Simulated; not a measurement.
# I4/m (COD entry) Ti5Te4, size series (36 atoms): support functions against a reference, part 3 of 3

Wanted: errors and times of a linear-scaling basis for I4/m (COD entry) Ti5Te4, size series (36 atoms). A setting counts as converged where the r.m.s. difference of forces stays under 1 % of the r.m.s. force.

Kohn-Sham DFT, PBE, PAW (set soft_2), plane waves.

The cell: 20 Ti and 16 Te. The main run has no spin polarisation. No spin–orbit coupling is included.

So far. Step 12 (Support functions medium, radius 6.19 Å): Forces differ from the reference by 0.23 meV/Å r.m.s., 0.048 % of their size, well within a tolerance of 1 %; the energy by +0.12 meV/atom. It took 17 times the reference's time (shared host, so rough). The two runs also began from different starting densities, which bears on cycles and time.

### 15. The first run in detail

The first run, on the default basis, asked for the full analyses, so its electronic structure is set out here.

Length of the force by element:

```csv
element,coordination,atoms,mean length of the force (eV/Å),spread,least,most
Te,all,16,0.841,0.318,0.413,1.56
Ti,all,20,0.694,0.313,0.156,1.33
```

States in the cell by windows of 0.5 eV, zero at the Fermi level; the larger projections on atomic orbitals stand beside the total:

| from (eV) | to (eV) | total | Ti d | Te p | Ti s |
| --- | --- | --- | --- | --- | --- |
| -10 | -6.5 | 0.0 | 0.0 | 0.0 | 0.0 |
| -6.5 | -6 | 3.1 | 0.3 | 1.9 | 0.8 |
| -6 | -5.5 | 8.9 | 0.9 | 6.2 | 1.6 |
| -5.5 | -5 | 13.0 | 1.9 | 8.8 | 1.6 |
| -5 | -4.5 | 7.7 | 1.1 | 5.4 | 0.8 |
| -4.5 | -4 | 11.2 | 2.4 | 7.7 | 0.7 |
| -4 | -3.5 | 17.2 | 3.7 | 12.0 | 0.7 |
| -3.5 | -3 | 17.1 | 3.8 | 12.2 | 0.4 |
| -3 | -2.5 | 13.2 | 4.8 | 7.6 | 0.3 |
| -2.5 | -2 | 5.2 | 2.3 | 2.5 | 0.3 |
| -2 | -1.5 | 4.1 | 2.5 | 0.7 | 0.6 |
| -1.5 | -1 | 7.8 | 5.5 | 1.0 | 0.7 |
| -1 | -0.5 | 26.7 | 23.4 | 1.5 | 0.4 |
| -0.5 | 0 | 12.7 | 11.3 | 0.6 | 0.1 |
| 0 | 0.5 | 14.4 | 13.0 | 0.7 | 0.1 |
| 0.5 | 1 | 18.4 | 16.2 | 1.1 | 0.3 |

Between -26 and -10 eV lie 32 more states.

The stored curve holds about 180 of the 496 electrons; the rest, give or take the few that broadening carries across the Fermi level, lie in deeper levels below its range.

The levels nearest the highest filled one (over half full), pooled over k-points and spins:

```
level less the highest filled one (eV)  occupation
                                -0.408           2
                                -0.367           2
                                -0.211           2
                               -0.0123        1.30
                               -0.0031        1.10
                                     0        1.03
                                 0.005       0.919
                                0.0221       0.558
                                0.0256       0.493
                                0.0436       0.232
                                0.0439       0.229
                                0.0645       0.074
```

Electrostatic potential energy in the ab plane at fractional z = 0.002, with atoms of Ti and Te within 0.2 Å of it. With pseudopotentials it is smooth inside the atoms' cores, unlike the true potential.

Ten even steps from '_' (-24 eV) to '@' (32 eV), each cell a mean:
```
____--++**++==------++**##########**--++@@@@**--++**==..__
::--++**********++******########**++--##@@@@%%--++****==::
++++**************################**====####++--++******++
**++++******####################****++==----==++**********
--------++**############************++++++********##****++
++%%%%++--++********************==::::--++****######****--
##@@@@%%--++****++==++++******==..______--****######**++--
++%%@@++--++++--..__..--******==________::++**######****--
--------++**++..______..++****++::____..==****########**++
****++******++::______::++******++==--==******##########**
##########****==::..::==**######**************############
############****++++++**##########************############
############************##########**++====++****##########
**############******++++****####**++::____::==************
++**##########**++==::..--++******--________--++****++====
--++**######****==..______--++****==..____..==++++----++==
++==**######****==..______::++****++==::::==++**++--%%@@@@
++==****######**++--..__..==**********++++******++--%%@@@@
--++****######****++====++******************##****--==**++
++**************++++**********################****++======
************==------++****####################************
==++******====##@@**--++**##############**************++==
__..==****--++@@@@@@====**##########****++++++******++::__
____::++**====%%@@**--++**########**++--------==****==..__
```
Columns run along a (10.2 Å; values clipped at the 3rd and 97th percentile), rows up along b (10.2 Å). Atoms in or near the plane, at fractional coordinates: Ti at (0.00, 0.00), Ti at (0.32, 0.62), Ti at (0.68, 0.38), Ti at (0.38, 0.32), Ti at (0.62, 0.68), Te at (0.06, 0.72), Te at (0.95, 0.28), Te at (0.28, 0.05), Te at (0.72, 0.94).

Valence density in the ab plane at fractional z = 0.002, with atoms of Ti and Te within 0.2 Å of it. It is the smooth field of the valence electrons, not physical close to the nuclei.

Ten steps, logarithmic in the rise over the least value, from '_' (0 e/Å³) to '@' (15 e/Å³), each cell a mean:
```
%%##==....::--====--::..__________..--**%%@@##==::..::++%%
++==::........::::::..____________::==##@@@@%%==::....--++
..................________________..--++##%%**--::........
::::::::....______________________..::--====--::..........
--====--::....____________..........::::::::............::
**%%%%**--::....__..............::====--::....______..::--
##@@@@%%==::....::::::........::++%%%%**--..________..::--
**%%%%**--::::--**##**--......--**%%%%##==..________..::--
--====--::::::++%%%%%%++::....::++####**--..__________..::
..::::......::++##%%##++::......::----::....____________..
____________..::++++++::......................____________
____________......::..........................____________
____________........................::----::..____________
______________........::..........::++####++::..__........
::..__________....--++++==::......--##%%%%##==....::::::::
--::..________..::**%%%%##==::....--**%%%%**--..::--++****
**--..________..::**%%%%##==::......--====--....::++%%@@@@
**--::..______....==**##++--....................::++%%@@@@
==::....____......::::--::..........________....::--++##**
::::..........::::::::....____________________....::------
..........::--====--::....____________________........::::
--::....::--++##%%##==::..______________..............::::
##**--..::--**@@@@%%++::..__________....::::::......::==**
%%##==::::--++%%%%##==::..________..::--++++==::::..--**%%
```
Columns run along a (10.2 Å), rows up along b (10.2 Å). Atoms in or near the plane, at fractional coordinates: Ti at (0.00, 0.00), Ti at (0.32, 0.62), Ti at (0.68, 0.38), Ti at (0.38, 0.32), Ti at (0.62, 0.68), Te at (0.06, 0.72), Te at (0.95, 0.28), Te at (0.28, 0.05), Te at (0.72, 0.94).

Within 0.4 eV of the Fermi level the largest share is Ti d (94 % of the projected weight).

### 16. Structure statistics

These statistics describe the geometry on which the runs were made.

Density 6.39 g/cm³, 21.65 Å³ an atom.

g(r), total and by pair (bins of 0.2 Å):

```csv
r (Å),total,Ti-Ti,Ti-Te,Te-Te
2.60,0.40,0.00,0.81,0.00
2.80,5.12,1.52,9.43,0.00
3.00,2.12,4.37,1.56,0.00
3.20,0.66,2.12,0.00,0.00
3.40,0.53,1.70,0.00,0.00
3.60,0.40,0.73,0.00,0.90
3.80,1.93,1.84,0.00,6.90
4.00,0.33,0.10,0.00,1.49
4.20,0.35,0.00,0.00,1.79
4.40,0.62,0.31,0.49,1.39
4.60,0.90,0.30,1.36,0.68
4.80,1.05,0.59,1.67,0.21
5.00,1.12,2.32,0.84,0.00
5.20,1.98,1.90,2.81,0.00
5.40,0.55,0.05,0.94,0.33
5.60,0.58,0.00,0.30,2.17
5.80,1.25,0.45,1.98,0.65
6.00,1.27,1.02,1.56,0.95
6.20,0.76,1.89,0.33,0.06
6.40,1.60,1.79,1.84,0.69
6.60,0.53,0.00,0.32,1.90
6.80,0.91,0.20,1.29,1.04
7.00,0.65,0.75,0.34,1.23
7.20,0.37,0.33,0.42,0.28
7.40,1.92,2.60,1.34,2.29
7.60,1.05,1.06,0.87,1.48
7.80,0.89,0.63,1.00,1.01
```

A closer look about Te13, which bears the longest force: 11 atoms, nearest first, numbered in the order of the input, with positions taken from that point.

| atom | x | y | z | distance (Å) | Fx | Fy | Fz (eV/Å) |
| --- | --- | --- | --- | --- | --- | --- | --- |
| Te13 | 0.00 | 0.00 | 0.00 | 0.00 | 0.51 | 0.76 | -1.27 |
| Ti8 | -0.88 | -1.72 | 1.81 | 2.65 | -0.76 | -0.66 | 0.10 |
| Ti10 | -1.56 | 1.28 | 1.83 | 2.73 | -0.22 | 0.68 | -0.37 |
| Ti26 | -0.92 | -1.80 | -2.01 | 2.86 | -0.03 | 0.16 | 0.33 |
| Ti28 | -1.61 | 1.35 | -1.96 | 2.87 | 0.52 | -0.38 | -0.22 |
| Ti1 | -2.83 | -0.52 | -0.09 | 2.88 | -0.11 | -0.31 | -0.01 |
| Ti5 | 1.03 | 2.69 | -0.12 | 2.88 | -0.09 | -0.17 | 0.29 |
| Te16 | 1.59 | -2.68 | 1.76 | 3.58 | 0.95 | -0.58 | 0.59 |
| Te31 | 0.02 | 0.06 | 3.65 | 3.65 | 0.40 | -0.05 | 0.77 |
| Te15 | 2.87 | 1.69 | 1.66 | 3.72 | -0.12 | 0.06 | 0.96 |
| Te34 | 1.65 | -2.80 | -1.92 | 3.77 | 0.40 | 0.74 | -0.57 |

### 17. What came out

```yaml
free_energy_per_atom: -4491.5662 eV/atom
density: 6.39 g/cm³
pressure: 1.2 GPa
r_m_s_force_component: 0.4765 eV/Å
wall_time_of_the_11_dft_runs: 23 min
```

In words: Against plane waves at 750 eV, the forces differ by 0.46 meV/Å (0.097 %) with support functions medium, and by 0.05 meV/Å in the closest run (support functions high). At 36 atoms the fastest of the runs at a preset level, support functions low, takes 2.7 times the time of plane waves, in 12 SCF cycles against 11. Differences between support functions and plane waves include what basis error the plane-wave run still has. As the radius goes from 4 to 6.19 Å, the force difference goes from 0.67 to 0.23 meV/Å (not steadily; the least is 0.22 at 4.95 Å), and the time from 58 s to 6.4 min.

9 levels are partly filled, by over 2 % (on the run's k-points): no clear gap opens at this level.

**Limits.** The geometry starts from published positions, was displaced at random and isn't relaxed at this level: its force components are 0.48 eV/Å r.m.s.

Measured cost of this study's runs, whether or not they are used above (Ti5Te4, 36 atoms, k-mesh 1×1×2), all on 4 threads of Arm Neoverse V2, shared host:

| run | level | cutoff | runs | wall time |
| --- | --- | --- | --- | --- |
| SCF and DOS | PBE | 420 eV | 1 | 18 s |
| SCF | PBE | 750 eV | 1 | 23 s |
| SCF | PBE, medium-accuracy support functions | 420 eV | 7 | 58 s to 6.4 min each |
| SCF | PBE, low-accuracy support functions | 420 eV | 1 | 60 s |
| SCF | PBE, high-accuracy support functions | 420 eV | 1 | 4.3 min |

[Logs are printed without paths, hosts, clocks, repeated set-up lines and the standing remarks that a program may print on its own settings, such as how far it seeks lower states.]

[Hosts, paths, dates, database ids (printed as entryN), source tags and the programs' standing remarks are cut or masked in the printed files.]
